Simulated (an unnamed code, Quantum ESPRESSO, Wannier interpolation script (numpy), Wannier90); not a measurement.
# CrB2: intrinsic Hall effects, part 3 of 3

How large a transverse current does the Berry curvature of CrB2 drive, and how does it follow the filling?

unnamed code; PBE, plane waves, spinors with spin–orbit coupling; Wannier interpolation.

So far. Step 4 (Interpolation on dense meshes): On the meshes from coarse to fine the spin Hall component z:xy at 100 K reads 158, 190 and 203 (hbar/e) S/cm. The last step changes it by about 6 %.

**5. Another try**

Level of this step: Wannier interpolation of PBE plane-wave DFT on spinors with spin-orbit coupling, norm-conserving fully relativistic potentials; rigid bands, intrinsic parts; majority spin along the axis (Wannier interpolation script (numpy)).

One choice of the model is changed to see whether the results hang on it: no averaging over the point group.

The input, berry.in:

```
seed = w
model = projections
fermi_energy = 16.55848
temperature = 100
threads = 4
electrons = 12
moments = 0.000 0.000 1.561  0.000 0.000 0.075  0.000 -0.000 0.075
meshes = 28 28 28
outer_window = 1.67 63.91
frozen_window = 1.67 18.56
subspace_iterations = 15
spread_steps = 150
start = atomic
broadening = 0.1
symmetrise = false
reduce_mesh = false
bands_file = bands.tsv
path = 0 0 0  0.5 -0 0  0.33333333 0.33333333 0  0 0 0  0 0 0.5  0.5 -0 0.5
check_window = 1.5
```

The run is started by

```console
python berry.py berry.in
```

The program printed:

```text
Wannier interpolation of Berry-phase quantities

 bands 78, functions 34, k-points 64 (4 4 4), neighbours 8
 states in the outer window: 57 to 69; frozen: 13 to 18
 subspace: Omega_I = 17.1979 A^2 after 15 iterations; least singular value of the projections 7.14e-02; spread descent 150 steps; share on the trial orbitals 0.9911
 total spread 22.1814 A^2
   n      centre (A)                     spread (A^2)
   1   -0.0302   -0.6392   -0.0004     0.8491
   2   -0.0173    0.6623    0.0026     0.8585
   3    0.0015    0.0001   -0.6474     0.8624
   4    0.0005   -0.0007    0.6960     0.8843
   5    0.6397   -0.0265    0.0004     0.8526
   6    0.6701    0.0207    0.0004     0.8599
[...]
sums are averaged over 1 operations of the point group (0 with time reversal)
 Fermi level of the model for 12 electrons at 100 K: 16.5304 eV (-28 meV from the typed one)

 bands on the path within 1.5 eV of the Fermi level: miss against the run's own, r.m.s. 32.9 meV, largest 204 meV (785 levels)
 model ready after 21 s

 anomalous Hall conductivity at the Fermi level (S/cm)
   mesh            T = 0: yz          zx          xy    |  T: yz          zx          xy       seconds   points summed
   28   28   28         -0.6       -49.1      -455.5  |       -21.8        -9.4      -406.4      12.5     21952
 mesh 28 28 28: spin Hall z:xy x:yz y:zx     163.0       3.3     -55.2; orbital    2223.8    2359.5    2530.6; Nernst   0.130  -0.286   0.986
 largest part removed by the averaging on the shifted mesh 28 28 28 (noise of model and mesh): ahc 0, shc 0, ohc 0

 at the Fermi level, T = 100 K: states below 12.001, density of states 2.168 /eV a cell
 anomalous Nernst conductivity yz zx xy (A/(m K)):     0.130    -0.286     0.986
 plasma energies xx yy zz (eV):    5.069    5.012    5.668
 spin moment of the model (muB):    0.000    0.000    1.634
 orbital moment about the atoms (muB):   0.0000   0.0000  -0.0271
 spin Hall conductivity ((hbar/e) S/cm); rows current, columns field
   x         2.0       37.2       15.4
            24.3       48.7        3.3
           161.6      -44.1       70.7
   y        26.7      -22.9      -75.5
            -9.6      -40.3      -44.9
           -55.2     -202.5       44.9
   z        -6.8      163.0       -2.2
          -161.1        7.9        9.6
            -0.3      -11.3       -3.0
 orbital (atom-centred) Hall conductivity ((hbar/e) S/cm); rows current, columns field
   x         7.9        2.0       -7.3
             6.6        4.2     2359.5
           -69.4    -2672.5       -9.7
   y         5.6        7.7    -1638.1
            -6.5        6.0      -53.6
          2530.6       44.1       10.6
   z       -11.8     2223.8       -3.3
         -2249.0        4.4       18.9
             3.9      -11.2       -5.6
 Berry curvature dipole D_ab:  -0.2225  -0.1192   0.0399  -0.0957  -0.0263  -0.0612   0.0690   0.0186   0.0782

[...]
done after 33 s
```

It took 34 s on 4 threads of Arm Neoverse V2, shared host; peak memory 0.33 GiB; 92 s of CPU time.

Read from the output:

- gauge-invariant spread: 17.20 Å²
- miss along the path near the Fermi energy, r.m.s.: 0.03290 eV
- miss along the path near the Fermi energy, largest: 0.2035 eV
- total spread: 22.18 Å²

On the same mesh the Hall value goes from -406 to -406 S/cm, a change of 0.15 %, so on this mesh it hardly hangs on this choice. The Nernst value goes from 1.0 to 0.99 A/(m K).

**6. A changed input**

One choice of the model is changed to see whether the results hang on it: a long subspace iteration.

The input, berry.in:

```
seed = w
model = projections
fermi_energy = 16.55848
temperature = 100
threads = 4
electrons = 12
moments = 0.000 0.000 1.561  0.000 0.000 0.075  0.000 -0.000 0.075
meshes = 28 28 28  60 60 60
reduce_mesh = true
outer_window = 1.67 63.91
frozen_window = 1.67 18.56
spread_steps = 150
start = atomic
broadening = 0.1
subspace_iterations = 120
bands_file = bands.tsv
path = 0 0 0  0.5 -0 0  0.33333333 0.33333333 0  0 0 0  0 0 0.5  0.5 -0 0.5
check_window = 1.5
```

The run is started by

```console
python berry.py berry.in
```

The program printed:

```text
Wannier interpolation of Berry-phase quantities

 bands 78, functions 34, k-points 64 (4 4 4), neighbours 8
 states in the outer window: 57 to 69; frozen: 13 to 18
 subspace: Omega_I = 17.1786 A^2 after 72 iterations; least singular value of the projections 7.15e-02; spread descent 150 steps; share on the trial orbitals 0.9890
 total spread 22.1991 A^2
   n      centre (A)                     spread (A^2)
   1    0.5372   -0.1461    0.0004     0.8051
   2    0.0457    0.6561   -0.0002     0.8570
   3   -0.0001   -0.0004   -0.6565     0.8582
   4    0.0003   -0.0001   -0.7033     0.8798
   5   -0.5201   -0.1970    0.0007     0.8058
   6   -0.6556    0.0449    0.0001     0.8584
[...]
sums are averaged over 24 operations of the point group (12 with time reversal)
 Fermi level of the model for 12 electrons at 100 K: 16.5312 eV (-27 meV from the typed one)

 bands on the path within 1.5 eV of the Fermi level: miss against the run's own, r.m.s. 36.1 meV, largest 220 meV (784 levels)
 model ready after 21 s

 anomalous Hall conductivity at the Fermi level (S/cm)
   mesh            T = 0: yz          zx          xy    |  T: yz          zx          xy       seconds   points summed
   28   28   28          0.0         0.0      -408.6  |         0.0         0.0      -328.7      12.2     21952
   60   60   60          0.0         0.0      -432.2  |         0.0         0.0      -411.7       7.8     13824
 mesh 28 28 28: spin Hall z:xy x:yz y:zx     116.2      33.1     -20.2; orbital    2254.0    2018.8    2616.6; Nernst   0.000   0.000   0.319
 mesh 60 60 60: spin Hall z:xy x:yz y:zx     206.1      20.4     141.8; orbital    2175.1    2016.4    2607.5; Nernst   0.000   0.000   0.048
 largest part removed by the averaging on the shifted mesh 28 28 28 (noise of model and mesh): ahc 51, shc 164, ohc 143

 at the Fermi level, T = 100 K: states below 12.005, density of states 2.154 /eV a cell
 anomalous Nernst conductivity yz zx xy (A/(m K)):     0.000     0.000     0.048
 plasma energies xx yy zz (eV):    4.903    4.903    5.712
 spin moment of the model (muB):    0.000    0.000    1.638
 orbital moment about the atoms (muB):   0.0000   0.0000  -0.0282
 spin Hall conductivity ((hbar/e) S/cm); rows current, columns field
   x         0.0        0.0        0.0
             0.0        0.0       20.4
             0.0     -141.8        0.0
   y         0.0        0.0      -20.4
             0.0        0.0        0.0
           141.8        0.0        0.0
   z         0.0      206.1        0.0
          -206.1        0.0        0.0
             0.0        0.0        0.0
 orbital (atom-centred) Hall conductivity ((hbar/e) S/cm); rows current, columns field
   x         0.0        0.0        0.0
             0.0        0.0     2016.4
             0.0    -2607.5        0.0
   y         0.0        0.0    -2016.4
             0.0        0.0        0.0
          2607.5        0.0        0.0
   z         0.0     2175.1        0.0
         -2175.1        0.0        0.0
             0.0        0.0        0.0
[...]
done after 41 s
```

Run time: 41 s. Hardware: 4 threads; peak memory 0.33 GiB; 1.7 min of CPU time.

Read from the output:

| Property | Result |
| --- | --- |
| gauge-invariant spread | 17.18 Å² |
| miss along the path near the Fermi energy, r.m.s. | 0.03606 eV |
| miss along the path near the Fermi energy, largest | 0.2203 eV |
| total spread | 22.20 Å² |

On the same mesh the Hall value goes from -416 to -412 S/cm, a change of 0.97 %, so on this mesh it hardly hangs on this choice. The Nernst value goes from 0.66 to 0.048 A/(m K).

**7. Outcome**

| Quantity | Value |
| --- | --- |
| state | ferromagnetic |
| anomalous Hall conductivity at 100 K (yz, zx, xy) | 0, 0, -420 S/cm |
| anomalous Nernst conductivity at 100 K | 0, 0, 1.1 A/(m K), in doubt |
| spin Hall conductivity z:xy (spin:current,field) at 100 K | 203 (hbar/e) S/cm |
| Wannier functions | 34, miss along the path 33 meV r.m.s. near the Fermi energy |

What this shows: At 100 K the intrinsic Hall conductivity along the spin axis is -420 S/cm (in doubt, see below). The spin Hall conductivity z:xy is 203 (hbar/e) S/cm (in doubt, see below). Within ±1.0 eV this spin Hall component is largest in size, about -614, with the Fermi energy shifted by -0.70 eV, and it changes sign in that range; away from zero shift the mesh wasn't checked. In doubt: the Hall value (on a common mesh the model from a second program gives -288 against -420 for one component), the Nernst value (not converged in the mesh) and the spin Hall value (on the coarsest mesh the averaging over the point group removed a part that isn't small against it). A shift of the Fermi energy by ±0.1 eV moves the largest component between -420 and -33.9 S/cm, so doping, disorder or another functional can change it much. Narrow spikes in the scan can be artefacts of the mesh. The curvature is concentrated in small spots (up to 668 Å² on the map), which is why the sums need dense meshes. The search found 19 touching points with a Chern number within 0.2 eV of the Fermi energy; their charges sum to +1, so the list is not whole. In the results only the spin Hall component with the spin along the moments is given; where spin–orbit splittings are small, it also hangs on the damping of close pairs (0.02 eV here). Only the intrinsic part is computed; wherever there are carriers, scattering adds side-jump and skew parts of either sign. The typed magnetic state was kept; it was not shown to be the lowest, and a real sample may order otherwise.

[Logs and program files are shortened in this print: banners, set-up blocks, solver, clock and traceback lines can be left out without a mark of their own.]

[Logs are printed without paths, hosts, clocks, repeated set-up lines and the standing remarks that a program may print on its own settings, such as how far it seeks lower states.]

[Hosts, paths, dates, database ids (printed as entryN), source tags and the programs' standing remarks are cut or masked in the printed files.]

[Where a cell is said to come from a database of computed structures, the database is the Materials Project.]

[Lattice constants of own cells that a recipe calls measured were typed without a cited source.]

[This study's Quantum ESPRESSO runs used version 7.5.]
